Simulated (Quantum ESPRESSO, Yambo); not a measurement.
# A GW chain in Yambo: ZrS2 (P-3m1), part 3 of 3

How does a plane-wave GW calculation on ZrS2 (P-3m1) run from the first input to the gap?

Quantum ESPRESSO 7.5 and Yambo 5.3.0; PBE and many-body steps on it, plane waves. Known limits of the many-body steps: not at the basis limit; no spin-orbit coupling.

So far. Step 3 (Bands along the symmetry lines): The gap is 1.023 eV, −0.046 eV from the run before at this level. Step 4 (Empty states on the mesh, 6×6×4 mesh, 87 bands): On this mesh the gap is 1.069 eV.

## 6. Screening and self-energy, 6×6×4 mesh, 87 bands, screening to 95.2 eV

G0W0 replaces the xc potential by the self-energy, built once from these orbitals. Only a window of levels is corrected, while the sums run over the empty bands that the input names.

This step: G0W0 on PBE, plane waves, norm-conserving pseudopotentials.

Contents of gw1.in:

```
HF_and_locXC
gw0
dyson
ppa
em1d
rim_cut
RandQpts= 1000000
RandGvec= 1 RL
EXXRLvcs= 58 Ry
VXCRLvcs= 232 Ry
Chimod= "HARTREE"
% BndsRnXp
 1 | 87 |
%
NGsBlkXp= 7 Ry
% LongDrXp
 1 | 1 | 1 |
%
% GbndRnge
 1 | 87 |
%
DysSolver= "n"
ExtendOut
PPAPntXp= 27.21138 eV
% QPkrange
 1 | 24 | 7 | 15 |
%
```

On the command line:

```
> OMP_NUM_THREADS=1 mpirun -n 4 yambo -F gw1.in -J gw1 -C gw1 > gw1.log
```

The log of the run:

```text
 Yambo, version 5.3.0

 [02] CORE Variables Setup
 =========================

  [... cell, symmetries and grids as in the set-up ...]

  [02.05] Energies & Occupations
  ==============================

  [X] === General ===
  [X] Electronic Temperature                        :  0.000000  0.000000 [eV K]
  [X] Bosonic    Temperature                        :  0.000000  0.000000 [eV K]
  [X] Finite Temperature mode                       : no
  [X] El. density                                   :  0.33666E+24 [cm-3]
  [X] Fermi Level                                   :  6.440968 [eV]

  [X] === Gaps and Widths ===
  [X] Conduction Band Min                           :  1.069428 [eV]
  [X] Valence Band Max                              :  0.000000 [eV]
  [X] Filled Bands                                  :  12
  [X] Empty Bands                                   :   13   87
  [X] Direct Gap                                    :  1.627830 [eV]
  [X] Direct Gap localized at k                     :  1
  [X] Indirect Gap                                  :  1.069428 [eV]
  [X] Indirect Gap between kpts                     :   1  12
  [X] Last valence band width                       :  1.702108 [eV]
  [X] 1st conduction band width                     :  1.263477 [eV]

 [03] Transferred momenta grid and indexing
 ==========================================

 IBZ Q-points                                      :  24
 BZ  Q-points                                      :  144

 K/Q-points units:
 rlu = crystal or reduced units; cc = cartesian coordinates; iku = interal k-units

 Q [ 1]         [rlu]:  0.000000  0.000000  0.000000
 Q [ 2]         [rlu]:  0.000000  0.000000  0.250000
 Q [ 3]         [rlu]:  0.000000  0.000000 -0.500000
 Q [ 4]         [rlu]: -0.94945E-18  0.16667       0.0000
 Q [ 5]         [rlu]: -0.94945E-18  0.16667      0.25000
 Q [ 6]         [rlu]: -0.94945E-18  0.16667     -0.50000
 Q [ 7]         [rlu]: -0.18989E-17  0.33333       0.0000
 Q [ 8]         [rlu]: -0.18989E-17  0.33333      0.25000
 Q [ 9]         [rlu]: -0.18989E-17  0.33333     -0.50000
 Q [10]         [rlu]:  0.28483E-17 -0.50000       0.0000
     [... 12 further rows ...]
 Q [23]         [rlu]: -0.18989E-17  0.33333     -0.25000
 Q [24]         [rlu]: -0.166667  0.500000 -0.250000

 [04] Coloumb potential Random Integration (RIM)
 ===============================================

  [04.01] RIM initialization
  ==========================

  * Diagonal components only detected *

  8 x (sBL volume)        :  0.028645 [a.u.]
  sBZ random points       :  1000000
  Points outside the sBZ  :   7980387
  RL volume               :  0.515608 [a.u.]
  Integrated volume       :  0.516875 [a.u.]

  [04.02] RIM integrals
  =====================

  Gamma point sphere radius             :  0.055501 [a.u.]
  Points outside the sphere             :   800066
  [Int_sBZ(q=0) 1/q^2]*(Vol_sBZ)^(-1/3) =:  7.696735
                                 should be <:  7.795600

  Summary of Coulomb integrals for non-metallic bands |Q|[au] RIM/Bare

  Q [1] 0.100000E-4 0.987318 * Q [2] 0.137596 0.989928
  Q [4] 0.173344 1.086767 * Q [5] 0.221317 1.046913
  Q [22] 0.221317 1.047704 * Q [3] 0.275193 1.007135
  Q [13] 0.300241 1.031243 * Q [6] 0.325237 1.014072
  Q [14] 0.330269 1.023796 * Q [7] 0.346689 1.023817
  Q [23] 0.372996 1.019603 * Q [8] 0.372996 1.019297
  Q [15] 0.407279 1.013266 * Q [9] 0.442633 1.012208
  Q [16] 0.458626 1.014626 * Q [24] 0.478822 1.013115
  Q [17] 0.478822 1.012910 * Q [10] 0.520033 1.012294
  Q [18] 0.534854 1.009849 * Q [11] 0.537929 1.011170
  Q [12] 0.588359 1.009100 * Q [19] 0.600483 1.009522
  Q [20] 0.616046 1.008866 * Q [21] 0.660538 1.007649

 [05] Dipoles
 ============

  [05.01] Setup: observables and procedures
  =========================================

  [WARNING] [x,Vnl] slows the Dipoles computation. To neglect it rename the ns.kb_pp file

 [06] Dynamic Dielectric Matrix (PPA)
 ====================================

 [WR./gw1//ndb.pp]---------------------------------------------------------------
  Brillouin Zone Q/K grids (IBZ/BZ)                :   24  144   24  144
  RL vectors                                       :   4559 [WF]
  Coulomb cutoff potential                         : none
  Electronic Temperature                           :  0.000000 [K]
  Bosonic    Temperature                           :  0.000000 [K]
  PPA    diel. fun.  energies                      : Perdew, Burke & Ernzerhof(X)+Perdew, Burke & Ernzerhof(C)
  wavefunctions                                    : Perdew, Burke & Ernzerhof(X)+Perdew, Burke & Ernzerhof(C)
  Global Gauge                                     : length
  X matrix size                                    :  147
  X band range                                     :    1   87
  X e/h energy range                               : -1.000000 -1.000000 [eV]
  X Time ordering                                  : R
  X Hxc Kernel                                     : HARTREE
  X Drude frequency                                :  0.000000  0.000000
  X poles                                          :  100.0000 [o/o]
  RL vectors in the sum                            :   4559
  [r,Vnl] included                                 : yes
  Field direction                                  :  0.577350E-5  0.577350E-5  0.577350E-5
  BZ energy Double Grid                            : no
  BZ energy DbGd points                            : 0
  BZ Q point size factor                           : -1.000000
  X Optical Averaged directions                    : none

 [07] Local Exchange-Correlation + Non-Local Fock
 ================================================

 [VXC] Plane waves :  28651
 [EXS] Plane waves :   3657

 QP @ state[ 1 ] K range:   1  24
 QP @ state[ 1 ] b range:   7  15

 [xc] Functional : Perdew, Burke & Ernzerhof(X)+Perdew, Burke & Ernzerhof(C)
 [xc] LIBXC used to calculate xc functional
  PP Number of Atomic Species                      :  2
  NLCC RL compoments                               :  28651
  PP Number of Atomic Species                      :  2
  NLCC RL compoments                               :  28651

 [xc] E_xc :  -10.44509 [Ha]
      E_xc :  -20.89019 [Ry]

  Local XC kind (lXC) : Perdew, Burke & Ernzerhof(X)+Perdew, Burke & Ernzerhof(C)
  Non-Local XC kind (nlXC) : Hartree-Fock

  Corrections @ K [1] :  [eV]
 <7|nlXC|7> = -15.75779 -0.74374E-17 <7|lXC|7> = -11.55744  0.37763E-15
 <8|nlXC|8> = -16.71274 -0.27022E-16 <8|lXC|8> = -13.57408  0.94408E-16
 <9|nlXC|9> = -16.71283  0.11815E-16 <9|lXC|9> = -13.57407  0.37763E-15
 <10|nlXC|10> = -15.89457 -0.63307E-17 <10|lXC|10> = -13.58302 -0.18882E-15
 <11|nlXC|11> = -15.89455 -0.39660E-17 <11|lXC|11> = -13.58302  0.000000
 <12|nlXC|12> = -15.71203 -0.19492E-17 <12|lXC|12> = -13.26534  0.94408E-16
 <13|nlXC|13> = -8.614372 -0.10839E-17 <13|lXC|13> = -14.00739  0.94408E-16
 <14|nlXC|14> = -8.614350  0.37108E-18 <14|lXC|14> = -14.00739  0.000000
 <15|nlXC|15> = -7.998119 -0.41814E-18 <15|lXC|15> = -13.57527  0.000000

  Corrections @ K [2] :  [eV]
 <7|nlXC|7> = -15.80494 -0.98614E-17 <7|lXC|7> = -11.84417  0.37763E-15
[...]
Corrections @ K [3] :  [eV]
[...]
Corrections @ K [4] :  [eV]
[...]
Corrections @ K [5] :  [eV]
[...]
[... 18 further k-points ...]
  Corrections @ K [24] :  [eV]
[...]
<11|nlXC|11> = -16.21257 -0.35167E-17 <11|lXC|11> = -13.12030 -0.23602E-16
 <12|nlXC|12> = -15.81396 -0.10075E-16 <12|lXC|12> = -12.76237  0.94408E-16
 <13|nlXC|13> = -8.637780  0.30609E-17 <13|lXC|13> = -13.56623  0.000000
 <14|nlXC|14> = -8.351308  0.12612E-17 <14|lXC|14> = -14.21541  0.94408E-16
 <15|nlXC|15> = -8.590160  0.28824E-18 <15|lXC|15> = -15.15047 -0.94408E-16

  [07.01] Hartree-Fock occupations report
  =======================================

  [Hartree-Fock] === General ===
  [Hartree-Fock] Electronic Temperature             :  0.000000  0.000000 [eV K]
  [Hartree-Fock] Bosonic    Temperature             :  0.000000  0.000000 [eV K]
  [Hartree-Fock] Finite Temperature mode            : no
  [Hartree-Fock] El. density                        :  0.33666E+24 [cm-3]
  [Hartree-Fock] Fermi Level                        :  6.440968 [eV]

  [Hartree-Fock] === Gaps and Widths ===
  [Hartree-Fock] Conduction Band Min                :  5.665471 [eV]
  [Hartree-Fock] Valence Band Max                   : -2.426249 [eV]
  [Hartree-Fock] Filled Bands                       :  12
  [Hartree-Fock] Empty Bands                        :   13   87
  [Hartree-Fock] Direct Gap                         :  9.128807 [eV]
  [Hartree-Fock] Direct Gap localized at k          :   8
  [Hartree-Fock] Indirect Gap                       :  8.091720 [eV]
  [Hartree-Fock] Indirect Gap between kpts          :   2  12
  [Hartree-Fock] Last valence band width            :  2.486790 [eV]
  [Hartree-Fock] 1st conduction band width          :  2.603366 [eV]

 [08] Dyson equation: Newton solver
 ==================================

  [08.01] G0W0 (W PPA)
  ====================

  [  GW  ] Bands range     :    1   87
  [GW/PPA] G damping       :  0.100000 [eV]

  QP @ state[ 1 ] K range:   1  24
  QP @ state[ 1 ] b range:   7  15

   Sc/G bands                                       :    1   87
   Sc/G damping                                     :  0.100000 ev
   Sc bands terminator                              : no
   Sx RL components                                 :   3657

   QP @ state[ 1 ] K range                          :   1  24
   QP @ state[ 1 ] b range                          :   7  15
   GF energies kind                                 : Perdew, Burke & Ernzerhof(X)+Perdew, Burke & Ernzerhof(C)
   GF WF`s kind                                     : Perdew, Burke & Ernzerhof(X)+Perdew, Burke & Ernzerhof(C)
   Xs energies kind                                 : Perdew, Burke & Ernzerhof(X)+Perdew, Burke & Ernzerhof(C)
   Xs WF`s kind                                     : Perdew, Burke & Ernzerhof(X)+Perdew, Burke & Ernzerhof(C)

 [11] Game Over & Game summary
```

This step gave:

```yaml
g0w0_gap_on_the_mesh: 2.086 eV
starting_gap_on_the_mesh: 1.069 eV
k_of_the_valence_top: 0, 0.1667, 0
k_of_the_conduction_bottom: 0, -0.5, -0.5
least_direct_g0w0_gap_on_the_computed_points: 2.811 eV
z_at_the_valence_top: 0.7747
z_at_the_conduction_bottom: 0.7910
```

The gap on the mesh goes from 1.07 eV to 2.09 eV, a correction of +1.02 eV.

Limits: finite bands, cutoff and mesh; no spin-orbit coupling. v1 is the top filled band, c1 the lowest empty one. The levels before and after the correction (eV, zero at the valence-band top of each column):

|  | conduction bottom | valence top |
| --- | --- | --- |
| Kohn-Sham | 1.07 | 0.00 |
| G0W0 | 2.09 | 0.00 |

|  | level | energy (eV) |
| --- | --- | --- |
| Kohn-Sham | (0 0.167 0) v4 | -2.570 |
| Kohn-Sham | (0 0.167 0) v3 | -1.445 |
| Kohn-Sham | (0 0.167 0) v2 | -0.623 |
| Kohn-Sham | (0 0.167 0) v1 | 0.000 |
| Kohn-Sham | (0 0.167 0) c1 | 1.686 |
| Kohn-Sham | (0 0.167 0) c2 | 2.330 |
| Kohn-Sham | (0 0.167 0) c3 | 2.764 |
| Kohn-Sham | (0 -0.5 -0.5) v4 | -2.512 |
| Kohn-Sham | (0 -0.5 -0.5) v3 | -2.157 |
| Kohn-Sham | (0 -0.5 -0.5) v2 | -0.928 |
| Kohn-Sham | (0 -0.5 -0.5) v1 | -0.748 |
| Kohn-Sham | (0 -0.5 -0.5) c1 | 1.069 |
| Kohn-Sham | (0 -0.5 -0.5) c2 | 3.272 |
| Kohn-Sham | (0 -0.5 -0.5) c3 | 3.539 |
| G0W0 | (0 0.167 0) v4 | -2.548 |
| G0W0 | (0 0.167 0) v3 | -1.497 |
| G0W0 | (0 0.167 0) v2 | -0.599 |
| G0W0 | (0 0.167 0) v1 | 0.000 |
| G0W0 | (0 0.167 0) c1 | 2.811 |
| G0W0 | (0 0.167 0) c2 | 3.526 |
| G0W0 | (0 0.167 0) c3 | 3.941 |
| G0W0 | (0 -0.5 -0.5) v4 | -2.523 |
| G0W0 | (0 -0.5 -0.5) v3 | -2.185 |
| G0W0 | (0 -0.5 -0.5) v2 | -1.021 |
| G0W0 | (0 -0.5 -0.5) v1 | -0.818 |
| G0W0 | (0 -0.5 -0.5) c1 | 2.086 |
| G0W0 | (0 -0.5 -0.5) c2 | 4.703 |
| G0W0 | (0 -0.5 -0.5) c3 | 4.947 |

## 7. Where the time went

Times are wall times on the hardware named with each run, good to a factor of about two.

| step | time | memory (GiB) |
| --- | --- | --- |
| ground state | 9.2 s | 0.27 |
| bands along the symmetry lines | 8.6 s | 0.23 |
| empty states on the mesh | 18 s | 0.31 |

## 8. Outcome

```json
{"PBE gap": "1.02 eV, indirect", "G0W0 gap on the mesh": "2.09 eV", "G0W0 gap over the zone (rigid shift)": "2.04 eV", "GW settings": "6×6×4 mesh, 87 bands, screening to 95.2 eV, Godby-Needs plasmon pole", "known limits": "not at the basis limit; no spin-orbit coupling"}
```

What this shows: G0W0 moves the gap on the mesh from 1.07 eV to 2.09 eV (+1.02 eV), with Z of 0.77 and 0.79 at the edges. The mesh misses the band edges by 0.05 eV in all; a rigid shift gives 2.04 eV for the zone. The dearest step here is «screening and self-energy». Against experiment, by G0W0@PBE: the gap of 2.04 eV lies +0.36 eV from the measured 1.68 eV (indirect, quoted 2022). The calculation has static nuclei and no excitons; a measured gap holds zero-point and thermal motion, which mostly lowers it. Bands and cutoff are finite, so the gap is not at the basis limit. The miss can reach some tenths of an eV and take either sign; the mesh is an error of its own. The many-body steps are scalar-relativistic: spin-orbit coupling is not in them.

[Paths, hosts, dates, memory and timing lines, banners, echoed tables and standing remarks are left out of the program output.]

[Logs are printed without paths, hosts, clocks, repeated set-up lines and the standing remarks that a program may print on its own settings, such as how far it seeks lower states.]

[Runs of the session that timed out or met a known fault of the program may be left out.]

[Hosts, paths, dates, database ids (printed as entryN), source tags and the programs' standing remarks are cut or masked in the printed files.]
